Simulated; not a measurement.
## V4GaS8 (F-43m): from the cell to its phonons

Aim: the vibrations of V4GaS8 (F-43m), their spectra, and whether the structure is stable.

Program: an electronic-structure code. Level of theory: DFT PBEsol, scalar-relativistic, plane waves, PAW. Results are calculated unless marked as measured.

### 1. Set-up

It takes space group F-43m (No. 216, cubic). Conventional cell: a = 9.661 Å, b = 9.661 Å, c = 9.661 Å, α = 90.00°, β = 90.00°, γ = 90.00°. V has 6 S at 2.30 to 2.53 Å nearest. Nearest to Ga lie 4 S at 2.27 Å. Nearest to S lie 3 V at 2.30 Å. Nearest to S lie 1 Ga at 2.27 Å and 3 V at 2.53 Å. Farther neighbours and most contacts between anions are not listed.

### 2. Bringing the structure to rest

Harmonic phonons are second derivatives at a point where the forces vanish, and they are wanted at zero stress, so atoms and cell are relaxed first.

input.yaml reads:

```yaml
crystal:
  lattice:
    - [0.0, 4.8305, 4.8305]
    - [4.8305, 0.0, 4.8305]
    - [4.8305, 4.8305, 0.0]
  atoms:
    - { symbol: V, position: [0.606, 0.606, 0.606], spin: 1.11 }
    - { symbol: V, position: [0.182, 0.606, 0.606], spin: 1.11 }
    - { symbol: V, position: [0.606, 0.606, 0.182], spin: 1.11 }
    - { symbol: V, position: [0.606, 0.182, 0.606], spin: 1.11 }
    - { symbol: Ga, position: [0.0, 0.0, 0.0] }
    - { symbol: S, position: [0.3707, 0.3707, 0.3707] }
    - { symbol: S, position: [0.8879, 0.3707, 0.3707] }
    - { symbol: S, position: [0.3707, 0.3707, 0.8879] }
    - { symbol: S, position: [0.3707, 0.8879, 0.3707] }
    - { symbol: S, position: [0.8642, 0.8642, 0.8642] }
    - { symbol: S, position: [0.4074, 0.8642, 0.8642] }
    - { symbol: S, position: [0.8642, 0.8642, 0.4074] }
    - { symbol: S, position: [0.8642, 0.4074, 0.8642] }
kpoints:
  mp_grid: { grid: [6, 6, 6] }
hamiltonian:
  xc: pbesol
scf:
  occupations: { method: gaussian, width: 0.1 }
output:
  forces: true
  stress: true
  eigenvalues: true
  populations: true
magnetization:
  spin_polarized: true
relax:
  adjacent_minimum: "off"
  f_tol: 0.005
  max_steps: 80
  cell: { stress_tol: 0.05 }
```

Started as:

```bash
$ dft run input.yaml --threads 16 --pin off --max-ram 61440MiB --backend cuda --events-out ev --progress --plain --runs-dir out
```

Numbers of over 12 decimals in the logs are rounded to 6 here.

What it wrote:

```text
Engine: dft, aarch64-unknown-linux-gnu
Pseudopotentials: kind: paw
Pseudopotential: V, paw, valence charge 13, recommended cutoff 420 eV (normal), V.paw
Pseudopotential: Ga, paw, valence charge 13, recommended cutoff 420 eV (normal), Ga.paw
Pseudopotential: S, paw, valence charge 6, recommended cutoff 420 eV (normal), S.paw
Functional definition: PBEsol
  exchange = pbesol_x
  correlation = pbesol_c
device memory: the entry about to start is reckoned to put 17.3 GiB on a device that reports 182.5 GiB free
GPU FFT provider: cuFFT
GPU libraries: cuBLAS 13.8.1, cuFFT 12.4.0, cuSOLVER 12.3.2
GPU matrix products: emulated (plane waves: as basis.precision tells), large ones in fixed point in workspaces of 1.00 GiB
Crystal: 13 atoms, lattice volume = 225.427 Å³
Basis set: ecut = 420 eV, 4477 PW (Γ), exchange–correlation on 96×96×96 points (8 copies of the dense FFT grid, shifted against one another)
Bands: 72, of which v1, the nominal top of the filled ones, is band 57 counted from 1 (56 counted from 0)
Symmetry: 24 space group operations
Space group: F-43m (ITA 216), of the structure as read, at distance tolerance 6.1e-5 Å
Magnetic group: BNS 216.74 (UNI 1576), of the structure as read, at distance tolerance 6.1e-5 Å
k-points: 16 of 216 (time reversal used)
Non-local potential: V, projectors of the file, l = 0: 3, l = 1: 2, l = 2: 3, l = 3: 1
Non-local potential: Ga, projectors of the file, l = 0: 2, l = 1: 2, l = 2: 3, l = 3: 1
Non-local potential: S, projectors of the file, l = 0: 2, l = 1: 2, l = 2: 2
PAW form: soft (Blöchl's): semilocal exchange-correlation on the pseudo side does not see the compensation charge
PAW frozen core: V, regenerated for the run's functional, and the local potential with it (the file was generated under x = pbe(κ = 0.804, μ = 0.219515), c = pbe(β = 0.066725))
PAW frozen core: Ga, regenerated for the run's functional, and the local potential with it (the file was generated under x = pbe(κ = 0.804, μ = 0.219515), c = pbe(β = 0.066725))
PAW frozen core: S, regenerated for the run's functional, and the local potential with it (the file was generated under x = pbe(κ = 0.804, μ = 0.219515), c = pbe(β = 0.066725))
PAW one-centre angular grid: V, 590 points (default); XC on 64 Gauss nodes
PAW one-centre angular grid: Ga, 590 points (default); XC on 64 Gauss nodes
PAW one-centre angular grid: S, 110 points (default); XC on 64 Gauss nodes
Initial density: superposition of atomic densities (chi_scale 0.1, normalization cell, long waves kept (reshape's long-wave potential 0.02 eV rms))
Starting moments: Σ|m| = 4.44 μB on 4 of 13 sites
Initial wavefunctions: pseudopotential atomic-orbital guess
GPU buffer pool allocated for 110592 grid points (all kernels)
GPU transforms: local potential and band sums: pruned to the plane-wave sphere, on 45×45×45
Functional: x = pbesol(κ = 0.804, μ = 0.123457), c = pbesol(β = 0.046)
SCF iter   1: F=—  HF=-22379.323145 eV  |F-HF|=—  |Δ(HF+E_count)|=         —  Δρ=2.93e-2 (↑2.93e-2 ↓2.38e-2)  dr2=1.08e1  dr2_m=1.54e-1  M=3.504 μB ∫|m|=4.135 μB  β_m=0.30  ethr=3.10e-3  ⟨swp⟩=6.5  Hψ=8561  notcnv=0
Mixer restart at iter 1: flushing history
preconditioner: auto → Kerker (q_TF=auto, 2.432 Å⁻¹)  [metal: Δε(μ)=0.021 eV  Ē_g=8.583 eV  σ=0.100 eV  W_gap=0.12  n_scr=58 (ndim 8)  ℏωp=22.3 eV  f_vac=0.000  D(μ)=13.80/eV (n_scr^D=136)]
spin=Collinear: Kerker preconditioning applied to the charge; magnetization (m = ρ↑ − ρ↓) channel mixes plain (no charge-response kernel on spin).
SCF iter   2: F=—  HF=-22377.229895 eV  |F-HF|=—  |Δ(HF+E_count)|=    2.09e0  Δρ=1.82e-2 (↑1.82e-2 ↓1.75e-2)  dr2=7.67e0  dr2_m=6.18e-2  M=3.581 μB ∫|m|=4.235 μB  β_m=0.56  ethr=3.10e-3  ⟨swp⟩=2.9  Hψ=3872  notcnv=0  defer=253
SCF iter   3: F=—  HF=-22376.937762 eV  |F-HF|=—  |Δ(HF+E_count)|=   2.92e-1  Δρ=8.24e-3 (↑8.24e-3 ↓8.17e-3)  dr2=2.97e0  dr2_m=5.12e-3  M=3.727 μB ∫|m|=4.382 μB  β_m=0.77  ethr=3.10e-3  ⟨swp⟩=2.3  Hψ=3425  notcnv=0  defer=253
SCF iter   4: F=—  HF=-22375.939780 eV  |F-HF|=—  |Δ(HF+E_count)|=   9.98e-1  Δρ=5.69e-3 (↑4.67e-3 ↓5.69e-3)  dr2=2.23e-1  dr2_m=2.92e-3  M=3.996 μB ∫|m|=4.606 μB  β_m=0.82  ethr=2.63e-3  ⟨swp⟩=3.0  Hψ=3774  notcnv=0  defer=277
SCF iter   5: F=—  HF=-22376.301380 eV  |F-HF|=—  |Δ(HF+E_count)|=         —  Δρ=7.73e-3 (↑4.89e-3 ↓7.73e-3)  dr2=8.86e-2  dr2_m=6.73e-2  M=4.593 μB ∫|m|=5.258 μB  β_m=0.82  ethr=1.97e-4  ⟨swp⟩=2.0  Hψ=3880  notcnv=0  defer=274
Mixer restart at iter 5: flushing history
SCF iter   6: F=—  HF=-22376.342681 eV  |F-HF|=—  |Δ(HF+E_count)|=   4.13e-2  Δρ=4.26e-3 (↑4.26e-3 ↓3.62e-3)  dr2=2.13e-2  dr2_m=2.51e-2  M=4.801 μB ∫|m|=5.538 μB  β_m=0.83  ethr=7.84e-5  ⟨swp⟩=2.0  Hψ=3833  notcnv=0  defer=274
SCF iter   7: F=—  HF=-22376.326248 eV  |F-HF|=—  |Δ(HF+E_count)|=   1.64e-2  Δρ=2.07e-3 (↑1.84e-3 ↓2.07e-3)  dr2=1.01e-2  dr2_m=4.63e-3  M=4.843 μB ∫|m|=5.613 μB  β_m=0.78  ethr=1.88e-5  ⟨swp⟩=3.0  Hψ=4203  notcnv=0  defer=273
SCF iter   8: F=—  HF=-22376.315682 eV  |F-HF|=—  |Δ(HF+E_count)|=   1.06e-2  Δρ=3.00e-4 (↑2.97e-4 ↓3.00e-4)  dr2=7.31e-4  dr2_m=1.02e-4  M=4.897 μB ∫|m|=5.711 μB  β_m=0.78  ethr=8.94e-6  ⟨swp⟩=2.1  Hψ=3772  notcnv=0  defer=264
SCF iter   9: F=—  HF=-22376.315752 eV  |F-HF|=—  |Δ(HF+E_count)|=   7.02e-5  Δρ=2.75e-4 (↑2.75e-4 ↓1.11e-4)  dr2=6.38e-4  dr2_m=3.14e-5  M=4.897 μB ∫|m|=5.714 μB  β_m=0.89  ethr=6.47e-7  ⟨swp⟩=2.0  Hψ=3608  notcnv=0  defer=264
SCF iter  10: F=—  HF=-22376.315790 eV  |F-HF|=—  |Δ(HF+E_count)|=   3.75e-5  Δρ=1.74e-4 (↑1.74e-4 ↓1.46e-4)  dr2=2.42e-4  dr2_m=1.11e-6  M=4.896 μB ∫|m|=5.715 μB  β_m=0.95  ethr=5.64e-7  ⟨swp⟩=2.0  Hψ=3199  notcnv=0  defer=264
SCF iter  11: F=—  HF=-22376.315878 eV  |F-HF|=—  |Δ(HF+E_count)|=   8.82e-5  Δρ=1.09e-4 (↑1.09e-4 ↓3.81e-5)  dr2=3.98e-5  dr2_m=4.43e-6  M=4.898 μB ∫|m|=5.719 μB  β_m=0.97  ethr=2.14e-7  ⟨swp⟩=2.0  Hψ=2904  notcnv=0  defer=264
SCF iter  12: F=—  HF=-22376.315885 eV  |F-HF|=—  |Δ(HF+E_count)|=   7.06e-6  Δρ=1.85e-5 (↑1.85e-5 ↓9.69e-6)  dr2=9.28e-7  dr2_m=3.12e-7  M=4.898 μB ∫|m|=5.719 μB  β_m=0.99  ethr=3.53e-8  ⟨swp⟩=2.0  Hψ=4002  notcnv=0  defer=264
SCF iter  13: F=—  HF=-22376.315885 eV  |F-HF|=—  |Δ(HF+E_count)|=   2.58e-7  Δρ=2.13e-6 (↑1.57e-6 ↓2.13e-6)  dr2=3.37e-8  dr2_m=1.32e-9  M=4.898 μB ∫|m|=5.718 μB  β_m=0.99  ethr=8.21e-10  ⟨swp⟩=2.2  Hψ=3780  notcnv=0  defer=264
SCF iter  14: F=-22376.315885 eV  HF=-22376.315885 eV  |F-HF|=1.11e-9  |Δ(HF+E_count)|=   5.92e-9  Δρ=4.50e-7 (↑4.26e-7 ↓4.50e-7)  dr2=3.04e-9  dr2_m=8.11e-11  M=4.898 μB ∫|m|=5.718 μB  ethr=2.98e-11  ⟨swp⟩=8.2  Hψ=9588  notcnv=0
[...]
SCF iter   4: F=—  HF=-22376.563678 eV  |F-HF|=—  |Δ(HF+E_count)|=   2.00e-7  Δρ=2.10e-6 (↑2.10e-6 ↓2.00e-6)  dr2=6.27e-8  dr2_m=8.87e-12  M=-0.000 μB ∫|m|=0.000 μB  β_m=0.80  ethr=5.01e-11  ⟨swp⟩=2.0  Hψ=3982  notcnv=0
SCF iter   5: F=—  HF=-22376.563678 eV  |F-HF|=—  |Δ(HF+E_count)|=   1.71e-7  Δρ=1.11e-6 (↑1.11e-6 ↓1.03e-6)  dr2=3.21e-8  dr2_m=7.93e-12  M=-0.000 μB ∫|m|=0.000 μB  β_m=0.90  ethr=5.01e-11  ⟨swp⟩=2.0  Hψ=3664  notcnv=0
SCF iter   6: F=—  HF=-22376.563678 eV  |F-HF|=—  |Δ(HF+E_count)|=   1.36e-8  Δρ=2.93e-7 (↑2.49e-7 ↓2.93e-7)  dr2=7.55e-10  dr2_m=6.73e-12  M=-0.000 μB ∫|m|=0.000 μB  β_m=0.90  ethr=2.84e-11  ⟨swp⟩=2.0  Hψ=3516  notcnv=0
SCF iter   7: F=—  HF=-22376.563678 eV  |F-HF|=—  |Δ(HF+E_count)|=  4.44e-10  Δρ=1.80e-7 (↑1.80e-7 ↓1.13e-7)  dr2=3.45e-10  dr2_m=3.01e-12  M=-0.000 μB ∫|m|=0.000 μB  β_m=0.91  ethr=1.00e-12  ⟨swp⟩=2.0  Hψ=4156  notcnv=0
SCF iter   8: F=—  HF=-22376.563678 eV  |F-HF|=—  |Δ(HF+E_count)|=  6.55e-11  Δρ=1.08e-7 (↑5.29e-8 ↓1.08e-7)  dr2=2.02e-11  dr2_m=9.92e-12  M=-0.000 μB ∫|m|=0.000 μB  β_m=0.93  ethr=1.00e-12  ⟨swp⟩=2.0  Hψ=3021  notcnv=0
SCF iter   9: F=—  HF=-22376.563678 eV  |F-HF|=—  |Δ(HF+E_count)|=  1.09e-11  Δρ=1.10e-7 (↑1.10e-7 ↓7.36e-8)  dr2=1.38e-10  dr2_m=7.96e-13  M=-0.000 μB ∫|m|=0.000 μB  β_m=0.96  ethr=1.00e-12  ⟨swp⟩=1.0  Hψ=2304  notcnv=0
SCF iter  10: F=-22376.563678 eV  HF=-22376.563678 eV  |F-HF|=4.73e-11  |Δ(HF+E_count)|=  7.28e-12  Δρ=7.64e-8 (↑4.54e-8 ↓7.64e-8)  dr2=5.44e-11  dr2_m=5.59e-13  M=-0.000 μB ∫|m|=0.000 μB  ethr=1.00e-12  ⟨swp⟩=2.1  Hψ=6095  notcnv=0
the starting moments were not kept: the SCF closed with an absolute magnetisation of 6.0e-5 μB, where they sum to 4.44 μB in size (4 sites). That is at most 0.1 of that sum.
SCF 8 converged in 10 iterations: F = -22376.563678 eV  dr2 = 5.44e-11
relax step   8: F+E_penalty+E_count = -22376.56367769 eV  Δ(F+E_penalty+E_count) = +1.572e-3 eV  max|allowed force component| = 3.855e-4 eV/Å  Δτ_max = 0.0000 Å  P = -0.003 GPa  Ω = 214.886 Å³  stress off target by 2.86e-3 GPa  SCF on the basis re-selected at this cell (its energy is not comparable with the rows above)  (10 SCF iters)
basis re-selected at this cell: Δ(F+E_penalty+E_count) = +1.572e-3 eV, ΔP = -0.003 GPa vs the last step (what re-selecting the basis moved, of the pressure what is left beyond the Pulay correction that the steps carried, after the strain that the cell walked since its last selection, with what the two solves' SCF thresholds leave and, on support functions, any second-order correction that the steps lacked; it is no measure of the basis error at this ecutwfc). The dense FFT grid was sized anew with the basis: this SCF ran on 45×45×45 points, the steps before it on 48×48×48, so part of this shift can come from that change (see relax.cell in the input reference). [rest of the remark cut]
SCF converged after 10 iterations
Magnetization: -0.0000 μB (56.5000 up, 56.5000 down)
Absolute magnetization: 0.0001 μB (∫|ρ↑−ρ↓|, with the PAW one-centre terms)
Spin contamination: 0.0000 ħ² per cell (⟨S²⟩ above its minimum at these occupations)
Per-site moments (μB) at R_I (Å): [(-1.0687498706406122e-5, 0.931120), (-1.068749870737771e-5, 0.931120), (-1.0687498706469061e-5, 0.931120), (-1.0687498706730378e-5, 0.931120), (-1.301187387828781e-7, 0.934664), (6.152626348182604e-7, 0.931120), (6.152626337761337e-7, 0.931120), (6.15262634926635e-7, 0.931120), (6.152626342312741e-7, 0.931120), (4.794365652580837e-7, 0.934664), (4.794365661489076e-7, 0.934664), (4.794365651454286e-7, 0.934664), (4.794365655758299e-7, 0.934664)]
Free energy (F): -22376.563678 eV
Harris-Foulkes:  -22376.563678 eV  (|F-HF|=4.73e-11)
Internal energy: -22376.522680 eV  (E = F + TS)
E sigma→0 (E₀):  -22376.543179 eV
Entropy (-TS):   -0.040998 eV (-3.154 meV/atom)
Fermi energy:    9.906895 eV
--- Per-component energies (eV) ---
  E_band       = -856.505944
  E_kinetic    = 2325.577849
  E_local      = -9136.480014  (includes V_loc(G=0)·N_el)
  E_nonlocal   = 475.933684
  E_hartree    = 4071.015466
  E_xc         = -1360.808810
  E_vxc        = -1423.829773  (∫ρ·V_xc dr)
  E_paw        = -10968.156921  (= ΣΔE_a)
  E_vpaw       = -1239.740266  (= ΣTr[D̂ρ^β])
  E_aug_tail   = 0.000941  (compensation charges beyond the density's cutoff)
  E_ewald      = -7785.562164
  E_core_change = 1.957289  (= ΣΔE_core)
  E_smearing   = -0.040998  (= −TS)
  E_closure    = 0.000000  (closes the sum)
  Σ components = -22376.563678   (vs F -22376.563678, Δ=0.00e0)
--- Forces (eV/Å), atoms counted from 1 ---
  atom   1  V     -0.00006624    -0.00006624    -0.00006624
  atom   2  V     -0.00006624     0.00006624     0.00006624
  atom   3  V      0.00006624     0.00006624    -0.00006624
  atom   4  V      0.00006624    -0.00006624     0.00006624
  atom   5  Ga     0.00000000     0.00000000     0.00000000
  atom   6  S     -0.00038549    -0.00038549    -0.00038549
  atom   7  S     -0.00038549     0.00038549     0.00038549
  atom   8  S      0.00038549     0.00038549    -0.00038549
  atom   9  S      0.00038549    -0.00038549     0.00038549
  atom  10  S      0.00036569     0.00036569     0.00036569
  atom  11  S      0.00036569    -0.00036569    -0.00036569
  atom  12  S     -0.00036569    -0.00036569     0.00036569
  atom  13  S     -0.00036569     0.00036569    -0.00036569
  max |Σ_I F_I| component: 1.01e-16 eV/Å
--- Stress (GPa, compression-positive) ---
       -0.002858      -0.000000      -0.000000
       -0.000000      -0.002858       0.000000
       -0.000000       0.000000      -0.002858
  P = ⅓ Tr σ = -0.0029 GPa (-0.029 kbar)
--- Band table (eV; the first three rows and the last of 32) ---
  k-point 0 ↑: bands = [... 53 lower, 9.0698, 9.0698, 9.0698, 9.9946, 9.9946, 9.9946, 11.4237, 11.4237, ... 11 higher]
  k-point 1 ↑: bands = [... 53 lower, 8.9046, 9.1710, 9.1710, 10.0303, 10.0303, 10.0664, 11.3552, 11.3552, ... 11 higher]
  k-point 2 ↑: bands = [... 53 lower, 8.7765, 9.3403, 9.3403, 10.0456, 10.0456, 10.0979, 11.3019, 11.3103, ... 11 higher]
  k-point 15 ↓: bands = [... 53 lower, 9.1671, 9.4711, 9.5447, 9.8045, 10.1365, 10.1648, 11.1865, 11.2738, ... 11 higher]
--- Relaxed structure (7 steps of the walk, 7 accepted, 1 SCFs on fresh bases) ---
  F+E_penalty+E_count = -22376.56367769 eV   max|allowed force component| = 3.855e-4 eV/Å   (the final SCF, on the basis selected at the relaxed cell)
  cell:  # Å, volume = 214.8861 Å³
    - [0, 4.754003, 4.754003]
    - [4.754003, 0, 4.754003]
    - [4.754003, 4.754003, 0]
  atoms:
    - { symbol: V, position: [0.603890, 0.603890, 0.603890] }
    - { symbol: V, position: [0.188331, 0.603890, 0.603890] }
    - { symbol: V, position: [0.603890, 0.603890, 0.188331] }
    - { symbol: V, position: [0.603890, 0.188331, 0.603890] }
    - { symbol: Ga, position: [3.064595727726491e-19, 0, 0] }
    - { symbol: S, position: [0.369488, 0.369488, 0.369488] }
    - { symbol: S, position: [0.891536, 0.369488, 0.369488] }
    - { symbol: S, position: [0.369488, 0.369488, 0.891536] }
    - { symbol: S, position: [0.369488, 0.891536, 0.369488] }
    - { symbol: S, position: [0.862412, 0.862412, 0.862412] }
    - { symbol: S, position: [0.412765, 0.862412, 0.862412] }
    - { symbol: S, position: [0.862412, 0.862412, 0.412765] }
    - { symbol: S, position: [0.862412, 0.412765, 0.862412] }
--- Löwdin populations: 13 sites ---
  site symbol       q [e]    m [muB]
     0      V     12.3976    -0.0000
     1      V     12.3976    -0.0000
     2      V     12.3976    -0.0000
     3      V     12.3976    -0.0000
     4     Ga     12.8013    -0.0000
     5      S      6.1761     0.0000
     6      S      6.1761     0.0000
     7      S      6.1761     0.0000
     8      S      6.1761     0.0000
     9      S      6.2526     0.0000
    10      S      6.2526     0.0000
    11      S      6.2526     0.0000
    12      S      6.2526     0.0000
  spilling = 0.007908 (of n_electrons = 113.000000)
```

Wall time 10 s (1 × NVIDIA GB200 with 16 threads of Arm Neoverse V2, shared host); peak memory 1.2 GiB.

Relaxation path:

```
step  energy less that of the first step (eV)  largest force component (eV/Å)  pressure (GPa)  volume (Å³)
   1                                   0.0000                          0.2095           -2.82       225.43
   2                                  -0.0751                          0.1325           -0.31       216.75
   3                                  -0.0838                          0.0158           -0.20       217.66
   4                                  -0.1938                          0.3926           -1.81       217.27
   5                                  -0.2480                          0.0391            0.30       214.06
   6                                  -0.2494                          0.0056            0.01       214.85
   7                                  -0.2494                          0.0004            0.00       214.89
  8*                                  -0.2478                          0.0004            0.00       214.89
```

Relaxation steps marked * repeat the geometry before them on a plane-wave basis chosen anew for their cell, so energy and pressure can jump there.

The run keeps the 24 symmetry operations that it works with, so distortions that break them were not tested.

```csv
"conventional cell, symmetrised",before,after,change
a (Å),9.661,9.508,-1.6 %
b (Å),9.661,9.508,-1.6 %
c (Å),9.661,9.508,-1.6 %
volume (Å³/atom),17.34,16.53,-4.7 %
```

The atoms that moved most (Å, as changes of fractional coordinates times the final cell):

| atom | dx | dy | dz | length |
| --- | --- | --- | --- | --- |
| V1 | -0.020 | -0.020 | -0.020 | 0.035 |
| V2 | -0.020 | 0.020 | 0.020 | 0.035 |
| V3 | 0.020 | 0.020 | -0.020 | 0.035 |
| V4 | 0.020 | -0.020 | 0.020 | 0.035 |
| S10 | -0.017 | -0.017 | -0.017 | 0.029 |
| S11 | -0.017 | 0.017 | 0.017 | 0.029 |
| S13 | 0.017 | -0.017 | 0.017 | 0.029 |
| S12 | 0.017 | 0.017 | -0.017 | 0.029 |

This step gave:

| Quantity | Value |
| --- | --- |
| pressure | -0.002858 GPa |
| volume per atom | 16.53 Å³ |
| gap on the k-mesh | 0 eV |

In this step the volume went from 17.34 to 16.53 Å³/atom.

### 3. Tight relaxation

Phonons need a cell at rest on their own settings, so the relaxation is repeated with tight tolerances on forces and stress on the k mesh and occupations of the first response run.

input.yaml reads:

```yaml
crystal:
  lattice:
    - [0.0, 4.7540028126, 4.7540028126]
    - [4.7540028126, 0.0, 4.7540028126]
    - [4.7540028126, 4.7540028126, 0.0]
  atoms:
    - { symbol: V, position: [0.6038897485, 0.6038897485, 0.6038897485] }
    - { symbol: V, position: [0.1883307546, 0.6038897485, 0.6038897485] }
    - { symbol: V, position: [0.6038897485, 0.6038897485, 0.1883307546] }
    - { symbol: V, position: [0.6038897485, 0.1883307546, 0.6038897485] }
    - { symbol: Ga, position: [0.0, 0.0, 0.0] }
    - { symbol: S, position: [0.3694879045, 0.3694879045, 0.3694879045] }
    - { symbol: S, position: [0.8915362864, 0.3694879045, 0.3694879045] }
    - { symbol: S, position: [0.3694879045, 0.3694879045, 0.8915362864] }
    - { symbol: S, position: [0.3694879045, 0.8915362864, 0.3694879045] }
    - { symbol: S, position: [0.8624116649, 0.8624116649, 0.8624116649] }
    - { symbol: S, position: [0.4127650052, 0.8624116649, 0.8624116649] }
    - { symbol: S, position: [0.8624116649, 0.8624116649, 0.4127650052] }
    - { symbol: S, position: [0.8624116649, 0.4127650052, 0.8624116649] }
kpoints:
  mp_grid: { grid: [6, 6, 6] }
hamiltonian:
  xc: pbesol
scf:
  occupations: { method: methfessel_paxton, width: 0.15 }
output:
  forces: true
  stress: true
  eigenvalues: true
relax:
  adjacent_minimum: "off"
  f_tol: 0.001
  max_steps: 60
  cell: { stress_tol: 0.01 }
```

What it wrote:

```text
[...]
GPU FFT provider: cuFFT
GPU libraries: cuBLAS 13.8.1, cuFFT 12.4.0, cuSOLVER 12.3.2
[...]
Crystal: 13 atoms, lattice volume = 214.886 Å³
Basis set: ecut = 420 eV, 4279 PW (Γ), exchange–correlation on 90×90×90 points (8 copies of the dense FFT grid, shifted against one another)
[...]
- { symbol: S, position: [0.369490, 0.369490, 0.369490] }
    - { symbol: S, position: [0.891529, 0.369490, 0.369490] }
    - { symbol: S, position: [0.369490, 0.369490, 0.891529] }
    - { symbol: S, position: [0.369490, 0.891529, 0.369490] }
    - { symbol: S, position: [0.862430, 0.862430, 0.862430] }
    - { symbol: S, position: [0.412710, 0.862430, 0.862430] }
    - { symbol: S, position: [0.862430, 0.862430, 0.412710] }
    - { symbol: S, position: [0.862430, 0.412710, 0.862430] }
[key lines of the parts left out:]
SCF converged after 5 iterations
Free energy (F): -22376.540861 eV
Fermi energy:    9.928925 eV
P = ⅓ Tr σ = 0.0029 GPa (0.029 kbar)
```

It took 2.6 s on 1 × NVIDIA GB200 with 16 threads; peak memory 1.1 GiB.

Little changed from the start: no atom moved by 0.005 Å and no cell edge by 0.1 %.

This step gave:

```
pressure        : 0.002932 GPa
volume per atom : 16.52 Å³
```

The largest force component left is 0.29 meV/Å and the pressure is 0.003 GPa, within the tolerances set. The cell now holds 16.52 Å³/atom.

(Continued in part 2 of 2.)

[Logs are printed without paths, hosts, clocks, repeated set-up lines and the standing remarks that a program may print on its own settings, such as how far it seeks lower states.]

[Hosts, paths, dates, database ids (printed as entryN), source tags and the programs' standing remarks are cut or masked in the printed files.]
